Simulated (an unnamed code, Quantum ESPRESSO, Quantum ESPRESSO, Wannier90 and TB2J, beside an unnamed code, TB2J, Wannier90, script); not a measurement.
# TlCrO2: exchange couplings from Wannier functions

How far can couplings from a Wannier model of TlCrO2 be trusted?

Program: Quantum ESPRESSO, Wannier90 and TB2J, beside the unnamed code. Level of theory: PBE with U = 3.5 eV on Cr, plane waves, collinear spins. Results are calculated unless marked as measured.

This account leaves out most program logs.

In doubt: couplings from runs with rigid moments are approximate, which would bear on exchange couplings and what follows from them.

## Step 1: Starting point

It takes space group P-3m1 (No. 164, trigonal). Conventional cell: a = 3.611 Å, b = 3.611 Å, c = 6.983 Å, α = 90.00°, β = 90.00°, γ = 120.00°. Nearest to Cr lie 6 O at 2.45 Å. Nearest to Tl lie 6 O at 3.04 Å. O has 3 Cr at 2.45 Å nearest. invented: TlCrTe2 (P-3m1) with O for Te. Farther neighbours and most contacts between anions are not listed.

Invented: TlCrTe2 (P-3m1) with O for Te.

 

## Step 2: Collinear state

Isotropic couplings come from the two spin channels of a collinear state, so this run has no spin–orbit coupling. It also sets the energy scale for the windows.

Starting order: parallel moments.

scf.in

```
&control
  calculation = 'scf', prefix = 'w', outdir = './tmp', pseudo_dir = './pseudo'
/
&system
  ibrav = 0, nat = 4, ntyp = 3
  ecutwfc = 71
  occupations = 'smearing', smearing = 'fd', degauss = 0.003675
  nbnd = 30
  nspin = 2
  starting_magnetization(1) = 0.321
/
&electrons
  conv_thr = 1e-09, mixing_beta = 0.4, mixing_mode = 'plain', electron_maxstep = 100
/
CELL_PARAMETERS angstrom
 3.61062500 0.00000000 0.00000000
 -1.80531200 3.12689300 0.00000000
 0.00000000 0.00000000 6.98335800
ATOMIC_SPECIES
 Cr 1.0 Cr.upf
 Tl 1.0 Tl.upf
 O 1.0 O.upf
ATOMIC_POSITIONS crystal
 Cr 0.00000000 0.00000000 0.50000000
 Tl 0.00000000 0.00000000 0.00000000
 O 0.66666667 0.33333333 0.68330262
 O 0.33333333 0.66666667 0.31669738
K_POINTS automatic
 6 6 3 0 0 0
HUBBARD ortho-atomic
 U Cr-3d 3.5
```

On the command line:

```
$ OMP_NUM_THREADS=1 mpirun -n 2 pw.x -nk 2 -in scf.in > scf.out
```

Hardware: 2 MPI ranks of Arm Neoverse V2, shared host.

This step gave:

* Fermi energy: 6.035 eV
* magnetization: 3 μB
* absolute magnetization: 4.78 μB

Spin moment in the sphere by atom:

```tsv
atom	spin moment in the sphere (μB)
Cr1	3.37
Tl2	-0.01
O3	-0.42
O4	-0.42
```

The run ends ferromagnetic, in the typed pattern.

## Step 3: Non-self-consistent run

This interface needs every point of a uniform mesh, without symmetry, and many empty states for the outer window.

nscf.in

```
&control
  calculation = 'nscf', prefix = 'w', outdir = './tmp', pseudo_dir = './pseudo', verbosity = 'low'
/
&system
  ibrav = 0, nat = 4, ntyp = 3
  ecutwfc = 71
  occupations = 'smearing', smearing = 'fd', degauss = 0.003675
  nbnd = 40
  nspin = 2
  starting_magnetization(1) = 0.321
  nosym = .true., noinv = .true.
/
&electrons
  conv_thr = 1e-09, mixing_beta = 0.4, mixing_mode = 'plain', electron_maxstep = 100, diago_full_acc = .true.
/
CELL_PARAMETERS angstrom
 3.61062500 0.00000000 0.00000000
 -1.80531200 3.12689300 0.00000000
 0.00000000 0.00000000 6.98335800
ATOMIC_SPECIES
 Cr 1.0 Cr.upf
 Tl 1.0 Tl.upf
 O 1.0 O.upf
ATOMIC_POSITIONS crystal
 Cr 0.00000000 0.00000000 0.50000000
 Tl 0.00000000 0.00000000 0.00000000
 O 0.66666667 0.33333333 0.68330262
 O 0.33333333 0.66666667 0.31669738
K_POINTS crystal
48
 0.0000000000 0.0000000000 0.0000000000 0.02083333
 0.0000000000 0.0000000000 0.3333333333 0.02083333
 0.0000000000 0.0000000000 0.6666666667 0.02083333
 ... (the rest of the uniform mesh)
HUBBARD ortho-atomic
 U Cr-3d 3.5
```

On the command line:

```
$ OMP_NUM_THREADS=1 mpirun -n 2 pw.x -nk 2 -in nscf.in > nscf.out
```

Hardware: 2 MPI ranks.

## Step 4: The interface to Wannier90, spin up

Overlaps and projections are written for Wannier90; the same call with spin_component = 'down' serves the other channel.

pw2wan.in

```
&inputpp
  outdir = './tmp', prefix = 'w', seedname = 'w_up'
  write_mmn = .true., write_amn = .true., spin_component = 'up'
/
```

On the command line:

```
$ OMP_NUM_THREADS=1 mpirun -n 2 pw2wannier90.x -in pw2wan.in > pw2wannier90_up.out
```

## Step 5: Wannier90, spin up

The subspace is chosen for smoothness across the zone with the frozen states kept; with no localisation steps the functions are the projections of the trial orbitals on that subspace.

w_up.win

```
num_wann = 23
num_bands = 36
exclude_bands = 1-4
dis_win_max = 24.13
dis_froz_max = 8.03
dis_num_iter = 100
dis_conv_tol = 1e-7
dis_mix_ratio = 0.8
num_iter = 0
conv_tol = 1e-6
conv_window = 4
num_print_cycles = 50
guiding_centres = true
write_hr = true
write_xyz = true
begin projections
f=0.000000,0.000000,0.500000:s;d
f=0.000000,0.000000,0.000000:s;p;d
f=0.666667,0.333333,0.683303:s;p
f=0.333333,0.666667,0.316697:s;p
end projections
begin unit_cell_cart
ang
 3.61062500 0.00000000 0.00000000
 -1.80531200 3.12689300 0.00000000
 0.00000000 0.00000000 6.98335800
end unit_cell_cart
begin atoms_frac
Cr 0.00000000 0.00000000 0.50000000
Tl 0.00000000 0.00000000 0.00000000
O 0.66666667 0.33333333 0.68330262
O 0.33333333 0.66666667 0.31669738
end atoms_frac
mp_grid = 4 4 3
begin kpoints
 0.0000000000 0.0000000000 0.0000000000
 0.0000000000 0.0000000000 0.3333333333
 0.0000000000 0.0000000000 0.6666666667
 ... (the rest of the uniform mesh)
end kpoints
```

On the command line:

```
$ OMP_NUM_THREADS=1 mpirun -n 2 wannier90.x w_up > wannier90_up.out
```

Numbers from this step:

* gauge-invariant spread: 15.98 Å²
* diagonal spread: 0.001291 Å²
* off-diagonal spread: 7.620 Å²
* total spread: 23.60 Å²

Interpolated by postw90 (geninterp) along a path through the zone, the model misses the run's bands near the Fermi energy by 8.1 meV r.m.s. (78 meV at most).

## Step 6: Wannier90, spin down

w_dn.win is the same file as w_up.win; the overlaps are those of the other spin channel.

On the command line:

```
$ OMP_NUM_THREADS=1 mpirun -n 2 wannier90.x w_dn > wannier90_dn.out
```

This step gave:

```
gauge-invariant spread : 15.54 Å²
diagonal spread        : 6.71e-4 Å²
off-diagonal spread    : 7.578 Å²
total spread           : 23.12 Å²
```

Interpolated by postw90 (geninterp) along a path through the zone, the model misses the run's bands near the Fermi energy by 16 meV r.m.s. (148 meV at most).

## Step 7: Couplings by TB2J, mesh 7×7×3

TB2J builds Green's functions from the two spin models and rotates the on-site exchange splitting of each magnetic atom.

On the command line:

```
$ OMP_NUM_THREADS=1 wann2J.py --posfile POSCAR --efermi 6.0347 --kmesh 7 7 3 --elements Cr --prefix_up w_up --prefix_down w_dn --emin -17.8 --nz 60 --rcut 8 --np 1 --output_path TB2J_results > tb2j.out
```

exchange.out, its first lines:

```text
==========================================================================================
Information:
Exchange parameters generated by TB2J 0.9.22
 Input from collinear Wannier90 data.
 Tight binding data from ./.
 Prefix of wannier function files:w_up and w_dn.
Warning: Please check if the noise level of Wannier function Hamiltonian to make sure it is much smaller than the exchange values.

Wannier90 WS interpolation: global ndegen Wigner-Seitz weights (scheme 1).

==========================================================================================
Cell (Angstrom):
3.61062500  0.00000000  0.00000000
-1.80531200  3.12689300  0.00000000
0.00000000  0.00000000  6.98335800

==========================================================================================
Atoms:
(Note: charge and magmoms only count the wannier functions.)
Atom number        x             y             z       w_charge  w_magmom
Cr1             0.00000000    0.00000000    3.49167900    4.4564    3.8674
Tl1             0.00000000    0.00000000    0.00000000   12.2088   -0.0023
O1              1.80531268    1.04229766    4.77174682    7.1670   -0.4330
O2              0.00000032    2.08459534    2.21161118    7.1670   -0.4330
Total                                                    30.9991    2.9991

==========================================================================================
Orbitals used in decomposition:
The name of the orbitals for the decomposition:
Cr1 : ['orb_1', 'orb_2', 'orb_3', 'orb_4', 'orb_5', 'orb_6']

==========================================================================================
Exchange:
    i      j          R        J_iso(meV)          vector          distance(A)
----------------------------------------------------------------------------------------
   Cr1   Cr1   (  0,  -1,   0)  2.0044   ( 1.805, -3.127,  0.000)  3.611
J_iso:  2.0044
Combined J tensor (meV) [J = Jiso*I + DMI_antisymmetric + Jani_symmetric]:
[[2.004 0.    0.   ]
 [0.    2.004 0.   ]
 [0.    0.    2.004]]
----------------------------------------------------------------------------------------
   Cr1   Cr1   (  0,   1,   0)  2.0044   (-1.805,  3.127,  0.000)  3.611
J_iso:  2.0044
Combined J tensor (meV) [J = Jiso*I + DMI_antisymmetric + Jani_symmetric]:
[[2.004 0.    0.   ]
 [0.    2.004 0.   ]
 [0.    0.    2.004]]
----------------------------------------------------------------------------------------
   Cr1   Cr1   ( -1,   0,   0)  2.0044   (-3.611,  0.000,  0.000)  3.611
J_iso:  2.0044
Combined J tensor (meV) [J = Jiso*I + DMI_antisymmetric + Jani_symmetric]:
[[2.004 0.    0.   ]
 [0.    2.004 0.   ]
 [0.    0.    2.004]]
----------------------------------------------------------------------------------------
   Cr1   Cr1   (  1,   0,   0)  2.0044   ( 3.611,  0.000,  0.000)  3.611
J_iso:  2.0044
Combined J tensor (meV) [J = Jiso*I + DMI_antisymmetric + Jani_symmetric]:
[[2.004 0.    0.   ]
```

## Step 8: The force theorem without a model

The same theorem can be summed over the plane-wave states with the whole exchange field, which needs no model and serves as the reference.

input.yaml

```yaml
crystal:
  lattice:
    - [3.610625, 0.0, 0.0]
    - [-1.805312, 3.126893, 0.0]
    - [0.0, 0.0, 6.983358]
  atoms:
    - { symbol: Cr, position: [0.0, 0.0, 0.5], spin: 3.0 }
    - { symbol: Tl, position: [0.0, 0.0, 0.0] }
    - { symbol: O, position: [0.66666667, 0.33333333, 0.68330262] }
    - { symbol: O, position: [0.33333333, 0.66666667, 0.31669738] }
magnetization:
  spin_polarized: true
kpoints:
  mp_grid: { grid: [6, 6, 3] }
scf:
  occupations: { method: fermi_dirac, width: 0.1 }
  max_iter: 120
hamiltonian:
  xc: pbe
  hubbard: { sites: [{ species: Cr, l: d, u_eff: 3.5 }] }
output:
  eigenstates:
    nscf_kmesh: { grid: [8, 8, 4] }
    top_band: c58
    exchange_couplings: { magnetic: [{ species: Cr }], moments: rigid }
```

On the command line:

```
$ dft run input.yaml --threads 2 --pin off --max-ram 5120MiB --backend cpu --events-out ev --progress --plain --runs-dir out
```

Run time: 16 s. Hardware: 2 threads; peak memory 0.56 GiB.

Both sets by shell (meV; means, or a range where the pairs of a shell differ clearly):

```tsv
pair	distance (Å)	pairs	TB2J	without a model
Cr-Cr	3.611	6	2.01	1.81
Cr-Cr	6.254	6	-0.0449	-0.0368
Cr-Cr	6.983	2	-0.0362	-0.0256
Cr-Cr	7.221	6	-0.0231	-0.0364
```

## Step 9: Summary of results

* J of Cr-Cr at 3.611 Å, TB2J (E = −Σ J e·e, ordered pairs): 2.01 meV
* J of Cr-Cr at 3.611 Å, without a model: 1.81 meV
* r.m.s. difference over the listed pairs: 11 % of the reference

**Reading.** For the strongest shell of the reference, Cr-Cr at 3.611 Å, TB2J gives 2.01 meV and the sum without a model 1.81 meV; over all listed pairs the two differ by 11 % of the reference (r.m.s.). That is under the 25 % taken as the bar, though single shells miss by more. TB2J takes the on-site part of the exchange splitting and leaves out spin-dependent hoppings, so its couplings hang on the Wannier functions. The reference is free of that choice, but its convergence in the mesh wasn't tested. Potentials (norm-conserving and PAW), meshes and smearings (0.05 and 0.1 eV) differ too, and the largest site moments are 3.37 and 3.35 μB. O carries a moment too, and its couplings are in neither set. Both rotate rigid moments at a frozen potential, which can miss size and sign. The typed state was kept; it was not shown to be the lowest, and a real sample may order otherwise.

[Logs and program files are shortened in this print: banners, set-up blocks, solver, clock and traceback lines can be left out without a mark of their own.]

[Logs are printed without paths, hosts, clocks, repeated set-up lines and the standing remarks that a program may print on its own settings, such as how far it seeks lower states.]

[Hosts, paths, dates, database ids (printed as entryN), source tags and the programs' standing remarks are cut or masked in the printed files.]

[Where a cell is said to come from a database of computed structures, the database is the Materials Project.]

[Lattice constants of own cells that a recipe calls measured were typed without a cited source.]

[This study's Quantum ESPRESSO runs used version 7.5.]
